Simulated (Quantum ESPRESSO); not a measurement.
# Monolayer CaHI: surface electronic structure, part 6 of 10

Wanted: the bands by layer, the work function or ionisation potential, and valence spectra of monolayer CaHI.

Quantum ESPRESSO 7.5; DFT, PBEsol, plane waves, ultrasoft GBRV pseudopotentials, scalar-relativistic (the session's first sound run).

So far. Step 2 (The crystal that the slab is cut from): At this level the gap is 3.22 eV on the k-mesh of the self-consistent run, which can miss the band edges.

## 7. Bands by layer (continued)

A(k,E), middle over k along the path and E. Zero: valence-band maximum.

Ten even steps from '_' (0.00 eV⁻¹) to '@' (2.38 eV⁻¹), each cell a mean:
```
__..--====--::::--::..........::--==--......::--::::::::..__
::::..::::----::....::::::::--::::--====::::..________..::::
__..........--++******##%%##++==--::::--++++++++++==--::..__
____::==++++========--::::::--====++++======--========::____
----::______________..................________________..----
____________________________________________________________
____________________________________________________________
____________________________________________________________
____________________________________________________________
____________________________________________________________
____________________________________________________________
________......::----::::::::----::::::..........____________
..::::--------::..::--======::::------::::::::::--------::..
@@%%**==::....::::..________..::____......____....::==**%%@@
__..::::......__________________..____..--======----::....__
......::::..________________________..____________..........
__________::--::__________________..::::::::::::::__________
______________..------------------::..______________________
________________________..__________________________________
____________________________________________________________
____________________________________________________________
____________________________________________________________
```
Columns: k along the path (Å⁻¹) from 0 to 2.74; rows upwards: E (eV) from -6.18 to 6.36.

Peaks of A(k,E) at the labelled points: for each region the eleven nearest the zero at most, each over 6 % of that point's highest, and the highest may be left out; weight and spread sum the levels within three half widths or 0.3 eV, so near peaks share levels. Peaks of the spectral function, the first 40 of 64 rows:

| point | weight on | E (eV) | A (1/eV) | weight near the peak | rms spread of levels (eV) |
| --- | --- | --- | --- | --- | --- |
| M | total | -2.32 | 13.8 | 4 | 0.032 |
| M | total | -1.28 | 9.109 | 4 | 0.102 |
| M | total | -1.08 | 9.099 | 4 | 0.102 |
| M | total | 3.92 | 8.003 | 2 | 0 |
| M | total | 5.38 | 8.054 | 2 | 0 |
| M | top | -2.32 | 6.546 | 1.903 | 0.032 |
| M | top | -1.08 | 3.749 | 1.119 | 0.08 |
| M | top | 3.92 | 2.84 | 0.71 | 0 |
| M | top | 5.38 | 3.001 | 0.745 | 0 |
| M | middle | -2.34 | 0.765 | 0.194 | 0.023 |
| M | middle | -1.28 | 6.386 | 1.763 | 0.062 |
| M | middle | 3.92 | 2.322 | 0.581 | 0 |
| M | middle | 5.38 | 2.048 | 0.51 | 0 |
| Γ | total | -3.86 | 3.972 | 1 | 0 |
| Γ | total | -1.82 | 4.009 | 1 | 0 |
| Γ | total | -0.72 | 4.415 | 1 | 0 |
| Γ | total | -0.16 | 17.44 | 5 | 0.035 |
| Γ | total | 3.74 | 4.124 | 1 | 0 |
| Γ | total | 4.38 | 4.307 | 1 | 0 |
| Γ | total | 5 | 12.32 | 4 | 0.089 |
| Γ | total | 5.2 | 5.88 | 4 | 0.089 |
| Γ | total | 5.78 | 7.283 | 2 | 0.03 |
| Γ | total | 6.36 | 4.206 | 1 | 0 |
| Γ | top | -3.86 | 0.795 | 0.199 | 0 |
| Γ | top | -1.82 | 1.856 | 0.465 | 0 |
| Γ | top | -0.72 | 0.677 | 0.118 | 0 |
| Γ | top | -0.16 | 8.365 | 2.356 | 0.033 |
| Γ | top | 3.74 | 1.695 | 0.414 | 0 |
| Γ | top | 4.38 | 1.446 | 0.337 | 0 |
| Γ | top | 5.02 | 3.447 | 1.263 | 0.096 |
| Γ | top | 5.2 | 2.352 | 1.263 | 0.096 |
| Γ | top | 5.8 | 2.06 | 0.551 | 0.029 |
| Γ | top | 6.36 | 1.693 | 0.408 | 0 |
| Γ | middle | -3.86 | 2.381 | 0.602 | 0 |
| Γ | middle | -0.72 | 3.061 | 0.765 | 0 |
| Γ | middle | -0.24 | 1.149 | 0.289 | 0.029 |
| Γ | middle | 3.74 | 0.73 | 0.172 | 0 |
| Γ | middle | 4.38 | 1.372 | 0.318 | 0 |
| Γ | middle | 5 | 5.518 | 1.437 | 0.044 |
| Γ | middle | 5.82 | 1.348 | 0.33 | 0.015 |

States with weight above 0.08 nearest the zero at M of the zone, within the window kept, -3.9 to 6.5 eV (levels that the program groups as degenerate share a row):

| E (eV) | weight, total | weight, top | weight, middle |
| --- | --- | --- | --- |
| -2.35 | 2.00 | 0.92 | 0.17 |
| -2.29 | 2.00 | 0.98 | 0.03 |
| -1.28 | 2.00 | 0.21 | 1.58 |
| -1.07 | 2.00 | 0.91 | 0.18 |
| 3.92 | 2.00 | 0.71 | 0.58 |
| 5.38 | 2.00 | 0.74 | 0.51 |

States with weight above 0.08 nearest the zero at Γ of the zone, within the window kept, -3.9 to 6.5 eV (levels that the program groups as degenerate share a row):

| E (eV) | weight, total | weight, top | weight, middle |
| --- | --- | --- | --- |
| -3.87 | 1.00 | 0.20 | 0.60 |
| -1.83 | 1.00 | 0.47 | 0.07 |
| -0.72 | 1.00 | 0.12 | 0.77 |
| -0.24 | 1.00 | 0.38 | 0.24 |
| -0.17 | 2.00 | 0.99 | 0.03 |
| -0.15 | 2.00 | 0.99 | 0.02 |
| 3.74 | 1.00 | 0.41 | 0.17 |
| 4.38 | 1.00 | 0.34 | 0.32 |
| 5.00 | 2.00 | 0.33 | 1.34 |
| 5.02 | 1.00 | 0.47 | 0.03 |

States with weight above 0.08 nearest the zero at X of the zone, within the window kept, -3.9 to 6.5 eV (levels that the program groups as degenerate share a row):

| E (eV) | weight, total | weight, top | weight, middle |
| --- | --- | --- | --- |
| -3.18 | 2.00 | 0.77 | 0.46 |
| -1.77 | 2.00 | 0.65 | 0.69 |
| -0.53 | 2.00 | 0.71 | 0.57 |
| 0.00 | 2.00 | 0.98 | 0.04 |
| 4.29 | 2.00 | 0.68 | 0.63 |
| 5.04 | 2.00 | 0.55 | 0.91 |
| 5.71 | 2.00 | 0.85 | 0.29 |
| 6.46 | 2.00 | 0.78 | 0.45 |

Wall times in the study that this comes from, which may hold more runs than are used here (Quantum ESPRESSO's pw.x, PBEsol, CaHI, 6 atoms, cutoff 544.2 eV), all on 4 MPI ranks of Arm Neoverse V1, shared host:

| run | k-mesh | wall time |
| --- | --- | --- |
| SCF | 8×8×1 | 38 s |
| bands at fixed density | – | 69 s |

Each time is that of one step. Some steps read the files of earlier runs, which need not all be listed here.

[end of part 6 of 10]

[Logs are printed without paths, hosts, clocks, repeated set-up lines and the standing remarks that a program may print on its own settings, such as how far it seeks lower states.]

[Hosts, paths, dates, database ids (printed as entryN), source tags and the programs' standing remarks are cut or masked in the printed files.]

[Maps of the electrostatic potential energy from the unnamed code leave out the sawtooth potential of an applied field or a dipole correction, so their vacuum need not be flat; work functions include it.]
